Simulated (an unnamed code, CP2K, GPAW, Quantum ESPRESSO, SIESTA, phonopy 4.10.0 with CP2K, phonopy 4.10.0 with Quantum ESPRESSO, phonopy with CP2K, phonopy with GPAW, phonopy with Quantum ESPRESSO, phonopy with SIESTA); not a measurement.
**N (Fm-3m): bases and programs for finite displacements**

How far do programs and bases agree on the phonons of N (Fm-3m)?

Program: Quantum ESPRESSO 7.5. Level of theory: DFT LDA, plane waves, GBRV ultrasoft pseudopotentials (first level). Results are calculated unless marked as measured.

## (1) The structure

The structure is cubic, space group Fm-3m (No. 225). Conventional cell: a = 3.108 Å, b = 3.108 Å, c = 3.108 Å, α = 90.00°, β = 90.00°, γ = 90.00°. N has 12 N at 2.20 Å nearest.

Structure file:

```
N
1.0
    -1.55381    0.00000    1.55381
     0.00000    1.55381    1.55381
    -1.55381    1.55381    0.00000
N
1
Direct
  0.00000 0.00000 0.00000
```

## (2) A probe with smearing

A cheap run with smearing and empty bands tells whether the crystal has a gap, which sets the smearing width and the k meshes later on.

This step: DFT LDA, scalar-relativistic, plane waves, PAW; PAW set soft_1 (unnamed code).

File input.yaml:

```yaml
crystal:
  lattice:
    - [-1.55380861, 0.0, 1.55380861]
    - [0.0, 1.55380861, 1.55380861]
    - [-1.55380861, 1.55380861, 0.0]
  atoms:
    - { symbol: "N", position: [0.0, 0.0, 0.0] }
kpoints:
  mp_grid: { grid: [10, 10, 10] }
hamiltonian:
  xc: lda
  pseudopotentials: { kind: paw, paw: { folder: soft_1 }, xc_functional: pbe }
scf:
  occupations: { method: gaussian, width: 0.1 }
output:
  forces: true
  stress: true
  eigenvalues: true
```

On the command line:

```console
dft run input.yaml --threads 4 --pin off --max-ram 9216MiB --backend cpu --events-out ev --progress --plain --runs-dir out
```

Numbers of over 12 decimals in the logs are rounded to 6 here.

Log:

```text
Engine: dft, aarch64-unknown-linux-gnu
Pseudopotentials: kind: paw
Pseudopotential: N, paw, valence charge 5, recommended cutoff 420 eV (normal), soft_1/N.paw
Functional definition: SPW92
  exchange = slater_x
  correlation = pw_c
Crystal: 1 atoms, lattice volume = 7.503 Å³
Basis set: ecut = 420 eV, 137 PW (Γ)
Bands: 7, of which v1, the nominal top of the filled ones, is band 3 counted from 1 (2 counted from 0)
Symmetry: 48 space group operations
Space group: Fm-3m (ITA 225), of the structure as read, at distance tolerance 2.0e-5 Å
k-points: 47 of 1000
Non-local potential: N, projectors of the file, l = 0: 2, l = 1: 2, l = 2: 1
PAW form: soft (Blöchl's): semilocal exchange-correlation on the pseudo side does not see the compensation charge
PAW frozen core: N, regenerated for the run's functional, and the local potential with it (the file was generated under x = pbe(κ = 0.804, μ = 0.219515), c = pbe(β = 0.066725))
[...]
E_vpaw       = -18.216297  (= ΣTr[D̂ρ^β])
  E_aug_tail   = 0.000513  (compensation charges beyond the density's cutoff)
  E_ewald      = -265.558721
  E_core_change = 0.080044  (= ΣΔE_core)
  E_smearing   = -0.004553  (= −TS)
  E_closure    = -0.000000  (closes the sum)
  Σ components = -369.442334   (vs F -369.442334, Δ=0.00e0)
--- Forces (eV/Å), atoms counted from 1 ---
  atom   1  N     -0.00000000     0.00000000     0.00000000
  max |Σ_I F_I| component: 5.14e-33 eV/Å
--- Stress (GPa, compression-positive) ---
      -12.604716       0.000000      -0.000000
        0.000000     -12.604716      -0.000000
       -0.000000      -0.000000     -12.604716
  P = ⅓ Tr σ = -12.6047 GPa (-126.047 kbar)
--- Band table (eV; the first three rows and the last of 47) ---
  k-point 0: bands = ["-11.9252", "12.1645", "12.1645", "12.1645", "31.7389", "39.9184", "39.9184"]
  k-point 1: bands = ["-11.5577", "11.2153", "12.0325", "12.0325", "32.0130", "37.0587", "40.3209"]
  k-point 2: bands = ["-10.4692", "8.6838", "11.7136", "11.7136", "32.3250", "34.4884", "40.4920"]
  k-point 46: bands = ["-2.0161", "3.1188", "5.1158", "6.8149", "26.4710", "32.2731", "36.4401"]
[key lines of the parts left out:]
SCF converged after 6 iterations
Free energy (F): -369.442334 eV
Fermi energy:    8.164602 eV
```

It took 0.21 s on 4 threads of Arm Neoverse V1, shared host; peak memory 0.22 GiB.

Numbers from this step:

| Property | Result |
| --- | --- |
| pressure | -12.60 GPa |
| volume per atom | 7.503 Å³ |
| gap on the k-mesh | 0 eV |

No gap opens on this mesh, so smearing is kept; the start stands at -13 GPa.

## (3) Relaxing the cell, Quantum ESPRESSO LDA

A level has its own equilibrium cell, which is sought here; levels that aren't relaxed below take the first one's cell. Plane waves with GBRV ultrasoft potentials: the basis doesn't move with the atoms and converges with the cutoff.

This step: DFT LDA, plane waves, GBRV ultrasoft pseudopotentials (Quantum ESPRESSO 7.5).

File relax.py:

```python
import os
import numpy as np
from ase.io import read, write
from ase.calculators.espresso import Espresso, EspressoProfile
from ase.constraints import FixSymmetry
from ase.optimize import BFGS
from ase.filters import FrechetCellFilter

def calculator(label):
    return Espresso(profile=EspressoProfile(command='mpirun -n 4 pw.x -nk 4', pseudo_dir=os.path.abspath('pseudo')), directory=label,
                    pseudopotentials={'N': 'N.upf'}, kpts=(24, 24, 24),
                    input_data=dict(ecutwfc=61.0, ecutrho=366.0, occupations='smearing', smearing='fd', degauss=0.00735, conv_thr=1e-10,
                                    mixing_beta=0.7, electron_maxstep=200, tprnfor=True, tstress=True))

atoms = read('POSCAR')
atoms.set_constraint(FixSymmetry(atoms, symprec=1e-3))
atoms.calc = calculator('relax')
opt = BFGS(FrechetCellFilter(atoms), trajectory='relax.traj')
if not opt.run(fmax=0.002, steps=80):
    raise RuntimeError('relaxation not converged')
print('cell', atoms.cell.cellpar().round(4), 'volume per atom', round(atoms.get_volume() / len(atoms), 4))
```

File POSCAR:

```
N 
 1.0000000000000000
    -1.5538086099999999    0.0000000000000000    1.5538086099999999
     0.0000000000000000    1.5538086099999999    1.5538086099999999
    -1.5538086099999999    1.5538086099999999    0.0000000000000000
 N  
   1
Direct
 -0.0000000000000000  0.0000000000000000 -0.0000000000000000
```

On the command line:

```console
python relax.py
```

Log:

```text
[clock times left out]
Step          Energy          fmax
BFGS:    0     -269.794999        0.547607
BFGS:    1     -269.805257        0.339314
BFGS:    2     -269.811075        0.023024
BFGS:    3     -269.811121        0.000818
cell [ 2.1544  2.1544  2.1544 60.     60.     60.    ] volume per atom 7.071
```

Hardware: 4 MPI ranks.

The steps of the relaxation:

| step | energy less that of the first step (eV) | volume (Å³) |
| --- | --- | --- |
| 1 | 0.0000 | 7.50 |
| 2 | -0.0103 | 7.33 |
| 3 | -0.0161 | 7.05 |
| 4 | -0.0161 | 7.07 |

| conventional cell, symmetrised | before | after | change |
| --- | --- | --- | --- |
| a (Å) | 3.108 | 3.047 | -2.0 % |
| b (Å) | 3.108 | 3.047 | -2.0 % |
| c (Å) | 3.108 | 3.047 | -2.0 % |
| volume (Å³/atom) | 7.50 | 7.07 | -5.8 % |

The relaxed structure:

```
CELL_PARAMETERS angstrom
-1.52341 0.00000 1.52341
0.00000 1.52341 1.52341
-1.52341 1.52341 0.00000
ATOMIC_POSITIONS crystal
N 0.00000 0.00000 0.00000
```

Worked out from the results:

```
volume per atom : 7.071 Å³
```

The cutoff is raised for this step, since the stress converges more slowly than the forces and a low one would shrink the cell.

## (4) Forces on displaced supercells, Quantum ESPRESSO LDA (own cell)

Moving one atom of a 3×3×3 supercell by 0.02 Å and reading all forces gives a row of force constants; symmetry keeps the number of cells small.

File forces.py:

```python
import os
import numpy as np
from ase.io import read, write
from ase.calculators.espresso import Espresso, EspressoProfile
from glob import glob

def calculator(label):
    return Espresso(profile=EspressoProfile(command='mpirun -n 4 pw.x -nk 4', pseudo_dir=os.path.abspath('pseudo')), directory=label,
                    pseudopotentials={'N': 'N.upf'}, kpts=(7, 7, 7),
                    input_data=dict(ecutwfc=45.0, ecutrho=270.0, occupations='smearing', smearing='fd', degauss=0.00735, conv_thr=1e-10,
                                    mixing_beta=0.7, electron_maxstep=200, tprnfor=True, tstress=False))

forces = []
for name in sorted(glob('POSCAR-*')):
    atoms = read(name, format='vasp')
    atoms.calc = calculator(name.replace('POSCAR', 'disp'))
    forces.append(atoms.get_forces())
    print(name, 'energy', round(atoms.get_potential_energy(), 6), 'eV  largest force', round(float(abs(forces[-1]).max()), 5), 'eV/A', flush=True)
np.save('forces.npy', np.array(forces))
```

File POSCAR:

```
N 
 1.0000000000000000
    -1.5234113000000005    0.0000000000000000    1.5234113000000007
     0.0000000000000000    1.5234113000000002    1.5234113000000005
    -1.5234113000000005    1.5234113000000005    0.0000000000000000
 N  
   1
Direct
  0.0000000000000000  0.0000000000000000 -0.0000000000000000
```

File displace.py:

```python
import phonopy
from phonopy.interface.calculator import read_crystal_structure, write_supercells_with_displacements

cell, info = read_crystal_structure('POSCAR', interface_mode='vasp')
ph = phonopy.Phonopy(cell, supercell_matrix=[3, 3, 3], primitive_matrix='P')
ph.generate_displacements(distance=0.02)
write_supercells_with_displacements('vasp', ph.supercell, ph.supercells_with_displacements)
ph.save('phonopy_disp.yaml')
print(len(ph.supercells_with_displacements), 'displaced supercells of', len(ph.supercell), 'atoms')
```

On the command line:

```console
python displace.py
python forces.py
```

Log:

```text
POSCAR-001 energy -7284.743631 eV  largest force 0.19577 eV/A
```

The largest force component is 0.20 eV/Å. The forces are taken at 45 Ry, well under the cutoff of the relaxation, so they carry a larger basis error.

## (5) From forces to phonons, Quantum ESPRESSO LDA (own cell)

Forces over shifts give the constants, symmetry fills in the rest, and the drift of the forces is removed so that the acoustic modes vanish at Γ. Only wavevectors that fit the supercell are exact.

File phonons.py:

```python
import numpy as np
import phonopy

ph = phonopy.load('phonopy_disp.yaml', produce_fc=False, is_nac=False)
f = np.load('forces.npy')
ph.forces = f - f.mean(axis=1, keepdims=True)
ph.produce_force_constants()
ph.symmetrize_force_constants()
ph.run_mesh([3, 3, 3], is_gamma_center=True)
for q, w, x in zip(ph.mesh.qpoints, ph.mesh.weights, ph.mesh.frequencies):
    print('q', np.round(q, 4), 'weight', w, 'THz', np.round(x, 3))
ph.run_mesh([15, 15, 15], is_gamma_center=True)
ph.run_thermal_properties(temperatures=[100, 300], cutoff_frequency=0.05)
for t, F, S, C in zip(*ph.thermal_properties.thermal_properties):
    print(f'T {t:.0f} K  F {F:.3f} kJ/mol  S {S:.3f} J/K/mol  Cv {C:.3f} J/K/mol')
```

On the command line:

```console
python phonons.py
```

Log:

```text
q [0. 0. 0.] weight 1 THz [-0. -0.  0.]
q [0.3333 0.     0.    ] weight 8 THz [-12.183 -12.183  -9.488]
q [0.3333 0.3333 0.    ] weight 6 THz [-14.774 -14.774 -11.81 ]
q [-0.3333  0.3333  0.    ] weight 12 THz [-20.529 -18.293 -18.123]
T 100 K  F -0.013 kJ/mol  S 0.506 J/K/mol  Cv 0.334 J/K/mol
T 300 K  F -0.159 kJ/mol  S 0.886 J/K/mol  Cv 0.352 J/K/mol
```

Worked out from the results:

- share of modes beyond 3i cm⁻¹ on the dense interpolated mesh: 0.9895
- lowest frequency on the path: -701.1 cm⁻¹
- lowest mode on the q mesh (acoustic ones at the zone centre apart): -684.8 cm⁻¹

Frequencies (cm⁻¹) at each irreducible wavevector; negative means imaginary. Frequencies by wavevector:

| q (fractions) | star | mode 1 | mode 2 | mode 3 |
| --- | --- | --- | --- | --- |
| 0 0 0 | 1 | 0 | 0 | 0 |
| 0.3333 0 0 | 8 | -406.4 | -406.4 | -316.5 |
| 0.3333 0.3333 0 | 6 | -492.8 | -492.8 | -393.9 |
| -0.3333 0.3333 0 | 12 | -684.8 | -610.2 | -604.5 |

Phonopy, no LO-TO term. The phonon branches at the labelled points (cm⁻¹):

| point | branch 1 | branch 2 | branch 3 |
| --- | --- | --- | --- |
| Γ | 0 | 0 | 0 |
| halfway | -339 | -339 | -239 |
| X | -646 | -646 | -547 |
| halfway | -669 | -646 | -572 |
| U | -698 | -632 | -610 |
| jump to K | -698 | -632 | -610 |
| halfway | -367 | -358 | -339 |
| Γ | 0 | 0 | 0 |
| halfway | -290 | -290 | -157 |
| L | -521 | -521 | -467 |
| halfway | -621 | -593 | -567 |
| W | -701 | -657 | -657 |
| halfway | -674 | -661 | -595 |
| X | -646 | -646 | -547 |

The phonon branches as a text plot (rows in cm⁻¹):

```
     85 |                          **   ***
     51 |  **                        **
     18 | *
    -16 |**                          ***
    -49 |                            **    *
    -83 |  * *                      *   *
   -116 |   *                     **     *
   -149 |     *                    *        *
   -183 |    *                            *
   -216 |                        **        *
   -250 |     **                             *
   -283 |                        *          *
   -317 |       *                             *
   -350 |      *                *            *
   -383 |        *              *              *
   -417 |       *              *              * *
   -450 |         *            *               * *
   -484 |        *            *                 * **
   -517 |          *          *                  ****
   -551 |         * ****     **                     ***        **
   -584 |               *   *                        **       *
   -618 |          *     *** *                        ***   **
   -651 |           ******  *                           *********
   -684 |               ****                           *******
         Γ           X  U|K            Γ         L        W     X
```

The thermal lines of the log leave the imaginary modes out and are not taken as results.

The lowest mode on the 3×3×3 mesh, acoustic ones at Γ apart, is imaginary, 685i cm⁻¹.

## (6) Forces on displaced supercells, CP2K LDA DZVP-MOLOPT-SR-GTH

Gaussian orbitals (DZVP-MOLOPT-SR-GTH) carry the states and a plane-wave grid the density; both limit the forces.

This step: DFT LDA, Gaussian and plane waves, DZVP-MOLOPT-SR-GTH basis, GTH pseudopotentials (CP2K 2026.2).

File forces.py:

```python
import os
import numpy as np
from ase.io import read, write
from ase.units import Rydberg
from ase.calculators.cp2k import CP2K
from glob import glob

INP = '''&FORCE_EVAL
 &DFT
  &XC
   &XC_FUNCTIONAL PADE
   &END
  &END
  &MGRID
   REL_CUTOFF 60
  &END
  &QS
   EPS_DEFAULT 1E-12
  &END
  &KPOINTS
   SCHEME MONKHORST-PACK 2 2 2
   GAMMA_CENTERED T
  &END
  &SCF
   EPS_SCF 2E-8
   SCF_GUESS ATOMIC
   ADDED_MOS 54
   &DIAGONALIZATION
   &END
   &MIXING
    METHOD BROYDEN_MIXING
    ALPHA 0.2
    NBUFFER 10
   &END
   &SMEAR
    METHOD FERMI_DIRAC
    ELECTRONIC_TEMPERATURE 1160
   &END
  &END
 &END
&END'''

def calculator(label):
    return CP2K(command='mpirun -n 4 cp2k.psmp -s', label=label, xc=None, basis_set='DZVP-MOLOPT-SR-GTH', basis_set_file='BASIS_MOLOPT',
                potential_file='GTH_POTENTIALS', pseudo_potential='GTH-PADE', cutoff=1200 * Rydberg, max_scf=200,
                stress_tensor=False, print_level='MEDIUM', inp=INP)

forces = []
for name in sorted(glob('POSCAR-*')):
    atoms = read(name, format='vasp')
    atoms.calc = calculator(name.replace('POSCAR', 'disp'))
    forces.append(atoms.get_forces())
    print(name, 'energy', round(atoms.get_potential_energy(), 6), 'eV  largest force', round(float(abs(forces[-1]).max()), 5), 'eV/A', flush=True)
    atoms.calc.close()
np.save('forces.npy', np.array(forces))
```

POSCAR is that of step 4.

displace.py is that of step 4.

On the command line:

```console
python displace.py
python forces.py
```

Log:

```text
POSCAR-001 energy -7195.027046 eV  largest force 0.2254 eV/A
```

Numbers from this step:

- net force left over, by displaced cell: 1.20e-4 eV/Å

The largest force component is 0.23 eV/Å.

## (7) From forces to phonons, CP2K LDA DZVP-MOLOPT-SR-GTH

phonons.py is that of step 5.

On the command line:

```console
python phonons.py
```

Log:

```text
q [0. 0. 0.] weight 1 THz [-0. -0.  0.]
q [0.3333 0.     0.    ] weight 8 THz [-12.232 -12.232 -11.806]
q [0.3333 0.3333 0.    ] weight 6 THz [-14.851 -14.149 -14.149]
q [-0.3333  0.3333  0.    ] weight 12 THz [-24.863 -20.202 -15.749]
T 100 K  F 0.077 kJ/mol  S 0.563 J/K/mol  Cv 0.740 J/K/mol
T 300 K  F -0.147 kJ/mol  S 1.543 J/K/mol  Cv 0.977 J/K/mol
```

Numbers from this step:

| Property | Result |
| --- | --- |
| share of modes beyond 3i cm⁻¹ on the dense interpolated mesh | 0.9632 |
| lowest frequency on the path | -890.1 cm⁻¹ |
| lowest mode on the q mesh (acoustic ones at the zone centre apart) | -829.4 cm⁻¹ |

Frequencies (cm⁻¹) at each irreducible wavevector; negative means imaginary. Frequencies by wavevector:

| q (fractions) | star | mode 1 | mode 2 | mode 3 |
| --- | --- | --- | --- | --- |
| 0 0 0 | 1 | 0 | 0 | 0 |
| 0.3333 0 0 | 8 | -408 | -408 | -393.8 |
| 0.3333 0.3333 0 | 6 | -495.4 | -471.9 | -471.9 |
| -0.3333 0.3333 0 | 12 | -829.4 | -673.9 | -525.3 |

Phonopy, no LO-TO term. The phonon branches at the labelled points (cm⁻¹):

| point | branch 1 | branch 2 | branch 3 |
| --- | --- | --- | --- |
| Γ | 0 | 0 | 0 |
| halfway | -442 | -211 | -211 |
| X | -711 | -711 | -513 |
| halfway | -754 | -711 | -531 |
| U | -822 | -700 | -548 |
| jump to K | -822 | -700 | -548 |
| halfway | -482 | -426 | -52 |
| Γ | 0 | 0 | 0 |
| halfway | -280 | -280 | -209 |
| L | -571 | -536 | -536 |
| halfway | -760 | -586 | -569 |
| W | -890 | -632 | -632 |
| halfway | -805 | -691 | -553 |
| X | -711 | -711 | -513 |

The phonon branches as a text plot (rows in cm⁻¹):

```
    186 |   **                   ***
    140 |  *                        *
     94 | *   *                      ** ***
     49 |
      3 |*                           ***
    -43 |                       *   *** *
    -89 | *                              * *
   -135 |                          **     *
   -180 |  *                       *
   -226 |      *               *  *        **
   -272 |   *                     *         *
   -318 |    *                               *
   -364 |       *             *  *           *
   -409 |     *                 *             *
   -455 |      ***           *                 *
   -501 |        ******     *  **               *               *
   -547 |              *****  *                 *******      ***
   -592 |         *          * *                 *** ****   *
   -638 |          *        *                       *   ****
   -684 |           *    ***  *                             ****
   -730 |            ****                            *         **
   -776 |               *    *                        *       *
   -821 |                ****                          *     *
   -867 |                                               *****
         Γ           X  U|K            Γ         L        W     X
```

The thermal lines of the log leave the imaginary modes out and are not taken as results.

The highest mode goes from 103 cm⁻¹ in the first level to 209 cm⁻¹ in the same cell.

## (8) Side by side: Quantum ESPRESSO LDA GBRV ultrasoft 45 (own cell) and CP2K LDA DZVP-MOLOPT-SR-GTH 1200

Modes are matched by rank at each shared wavevector, so modes of unlike symmetry can be paired where their order differs.

Numbers from this step:

```yaml
root_mean_square_difference: 69.72 cm⁻¹
largest_difference: 144.6 cm⁻¹
root_mean_square_difference_on_the_path: 97.1 cm⁻¹
largest_difference_on_the_path: 404.4 cm⁻¹
```

Mode numbers are those of the first run; the acoustic modes at Γ are left out. Frequencies side by side, by row:

| q (reciprocal lattice) | mode | Quantum ESPRESSO LDA GBRV ultrasoft 45 (own cell) (cm⁻¹) | CP2K LDA DZVP-MOLOPT-SR-GTH 1200 (cm⁻¹) |
| --- | --- | --- | --- |
| 0.3333 0 0 | 1 | -406.4 | -408 |
| 0.3333 0 0 | 2 | -406.4 | -408 |
| 0.3333 0 0 | 3 | -316.5 | -393.8 |
| 0.3333 0.3333 0 | 1 | -492.8 | -495.4 |
| 0.3333 0.3333 0 | 2 | -492.8 | -471.9 |
| 0.3333 0.3333 0 | 3 | -393.9 | -471.9 |
| -0.3333 0.3333 0 | 1 | -684.8 | -829.4 |
| -0.3333 0.3333 0 | 2 | -610.2 | -673.9 |
| -0.3333 0.3333 0 | 3 | -604.5 | -525.3 |

Lines: Quantum ESPRESSO LDA GBRV ultrasoft 45 (own cell). Phonon branches along the path, in cm⁻¹:

(Unchanged from step 5.)

The same for CP2K LDA DZVP-MOLOPT-SR-GTH 1200:

| point | branch 1 | branch 2 | branch 3 |
| --- | --- | --- | --- |
| Γ | 0 | 0 | 0 |
| X | -711 | -711 | -513 |
| U | -822 | -700 | -548 |
| K | -822 | -700 | -548 |
| Γ | 0 | 0 | 0 |
| L | -571 | -536 | -536 |
| W | -890 | -632 | -632 |
| X | -711 | -711 | -513 |

The first set of phonon branches as a text plot (rows in cm⁻¹):

```
    186 |
    140 |
     94 |                           *   ***
     49 | ***                      * **
      3 |*                             *
    -43 | *                          **    *
    -89 |  * *                    * *   *
   -135 |   * *                    *     *  *
   -180 |    *                            *
   -226 |      *                 **        * *
   -272 |     *                  *          *
   -318 |      **               *             *
   -364 |                       *            * *
   -409 |       **             *              * *
   -455 |         *            *               * **
   -501 |        * *          *                 *****
   -547 |         * ***      **                   *****        **
   -592 |          *   *******                       ***     **
   -638 |           ******                            ******* ***
   -684 |              ******                          ********
   -730 |
   -776 |
   -821 |
   -867 |
         Γ           X   K             Γ         L        W     X
```

Differences on the mesh leave out the acoustic modes at Γ and count each listed wavevector once.

The largest difference on the solved modes is 144.6 cm⁻¹, 141 % of the first level's highest frequency, between 685i and 829i cm⁻¹ as paired by rank; along the path, away from Γ and branch by branch, the interpolated bands part by up to 404 cm⁻¹.

[end of part 1 of 2]

[Host names and launcher messages were left out of these logs when they were recorded.]

[Logs are printed without paths, hosts, clocks, repeated set-up lines and the standing remarks that a program may print on its own settings, such as how far it seeks lower states.]

[Hosts, paths, dates, database ids (printed as entryN), source tags and the programs' standing remarks are cut or masked in the printed files.]
